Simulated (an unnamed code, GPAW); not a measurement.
# BiSb (model structure): what the settings do to the optical spectrum, part 3 of 3

Settings are changed, step by step, from a base run on BiSb (model structure). The structure is a model built here, which may or may not match a known phase. The cell is first relaxed with the unnamed code.

GPAW 26.7.0; DFT, revPBE, plane-wave PAW (GPAW data sets), scalar-relativistic, RPA, optical limit.

So far. Step 8 (Fewer bands): The static polarisability goes from 5.87 to 5.82 Å and the strongest peak stays at 3.30 eV.

**11. Dielectric function on the coarser mesh, 12×12×1**

This step: DFT, revPBE, plane-wave PAW (GPAW data sets), scalar-relativistic, RPA, optical limit (GPAW 26.7.0).

df.py

```python
from gpaw.response.df import DielectricFunction

df = DielectricFunction('full.gpw', frequencies={'type': 'nonlinear', 'domega0': 0.03, 'omega2': 8},
                        ecut=80,
                        eta=0.1,
                        nbands=54,
                        truncation='2D',
                        txt='df.txt')
for direction in ['x']:
    df.get_polarizability(xc='RPA', direction=direction, filename=f'df_{direction}.csv')
```

Started as:

```sh
OMP_NUM_THREADS=1 python df.py
```

Numbers of over 12 decimals in the logs are rounded to 6 here.

Log:

```text
Using integrator: PointIntegrator
NonLinearFrequencyDescriptor(from 0.000 to 46.201 eV, 455 points)
Nonperiodic BCs:  [False False  True]
Using integrator: PointIntegrator
NonLinearFrequencyDescriptor(from 0.000 to 46.201 eV, 455 points)
Nonperiodic BCs:  [False False  True]

Calculating chi0 body with:
    Ground state adapter containing:
    Number of spins: 1
    Number of kpoints: 144
    Number of irreducible kpoints: 19
    Number of completely occupied states: 15
    Number of partially occupied states: 15

    Linear response parametrization:
    q_c: [0.0, 0.0, 0.0]
[...]
Calculating chi0 optical extensions with:
    Ground state adapter containing:
    Number of spins: 1
    Number of kpoints: 144
    Number of irreducible kpoints: 19
    Number of completely occupied states: 15
    Number of partially occupied states: 15

    Linear response parametrization:
    Number of frequency points: 455
    Planewave cutoff: 80.0
    Number of bands: 54
    Number of planewaves: 439
    Broadening (eta): 0.1
Integrating chi0 head and wings.

Symmetries of q_c:
    Direct symmetries (Uq -> q): 6
    Indirect symmetries (TUq -> q): 6
In total 12 allowed symmetries.

19 groups of equivalent kpoints. 86.805556% reduction.

Integral kind: spectral function wings
```

Read-outs, printed or worked out from the files:

```
static polarisability along x : 6.378 Å
```

The sum runs over mesh points 0.14 Å⁻¹ apart with no interpolation, so peaks are partly noise of the mesh; over so small a direct gap single mesh points weigh heavily, so ε∞, n and their changes from run to run can be far off.

The runs together. Absorbance of the free sheet against photon energy; read off at these points:

```
photon energy (eV)  base run (%)  dielectric function on the coarser mesh, 12×12×1 (%)
              0.00             0                                                     0
              0.50        0.0645                                                0.0969
              1.00          1.95                                                  3.92
              1.42          3.71                                                  1.19
              1.50          2.82                                                  1.66
              2.00          9.27                                                  7.58
              2.13          9.80                                                  12.3
              2.43          11.5                                                  9.19
              2.50          10.7                                                  8.94
              3.00          10.7                                                  11.6
              3.30          14.4                                                  13.1
              3.50          10.5                                                  11.7
              3.85          11.3                                                  10.9
              4.00          10.2                                                  9.16
              4.50          8.55                                                  8.82
              4.79          10.3                                                  11.0
              5.00          8.22                                                  7.91
              5.50          5.55                                                  6.55
              6.00          4.43                                                  4.23
              6.50          4.09                                                  4.22
              7.00          3.93                                                  4.39
              7.50          3.33                                                  3.44
              8.00          2.99                                                  2.74
              8.50          2.92                                                  2.92
              9.00          3.09                                                  2.88
              9.50          2.13                                                  2.47
             10.00          1.92                                                  1.89
             10.50          1.86                                                  1.89
             11.00          1.71                                                  1.80
             11.50          1.46                                                  1.41
             12.00          1.52                                                  1.62
             12.50          1.70                                                  1.62
             13.00          1.53                                                  1.63
             13.50          1.40                                                  1.49
             14.00          1.64                                                  1.70
             14.50          1.93                                                  1.92
             15.00          2.33                                                  2.49
             15.50          1.42                                                  1.44
```

The static polarisability goes from 5.87 to 6.38 Å.

**12. Runs side by side**

Missteps, static runs and runs along another axis are left out of this table.

Results by setting:

```
no.                                                                 run  static polarisability along x (Å)
  1                                            dielectric function, RPA                              5.872
  2                                                  scissors of 0.5 eV                              4.892
  3                                                         fewer bands                              5.821
  4                                                     tetrahedron sum                              6.032
  5  dielectric function on the coarser mesh, 12×12×1 (k not converged)                              6.378
```

**13. What came out**

```json
{
 "static polarisability along x": "5.87 Å",
 "strongest absorbance peak": "3.30 eV",
 "peak absorbance": "14.4 %"
}
```

In words: The static polarisability moves most in “scissors of 0.5 eV” (-17 %), “dielectric function on the coarser mesh, 12×12×1” (+9 %) and “tetrahedron sum” (+3 %). It changes by under 1 % in “fewer bands”. In the base run the highest peak of the absorbance is 14.4 % of normally incident light, at 3.30 eV (E ∥ x, up to 16 eV). Across the runs of step 12 the static polarisability along x runs from 4.89 Å (scissors of 0.5 eV) to 6.38 Å (dielectric function on the coarser mesh, 12×12×1 (k not converged)). Excitons and phonon-assisted transitions are missing; revPBE gaps are as a rule too small, which pulls the onset down and the polarisability up, while the missing spin-orbit coupling works the other way with such heavy atoms. Spin-orbit coupling is left out although heavy atoms are present. The sum runs over mesh points, so small or evenly spaced maxima can still be ripples of the mesh. The curves end at 16 eV, about where the summed bands run out. GPAW gives the polarisability directly, with the Coulomb interaction cut off across the sheet.

[Machine, clock and banner lines and Python warnings are left out of the logs.]

[Logs are printed without paths, hosts, clocks, repeated set-up lines and the standing remarks that a program may print on its own settings, such as how far it seeks lower states.]

[Hosts, paths, dates, database ids (printed as entryN), source tags and the programs' standing remarks are cut or masked in the printed files.]
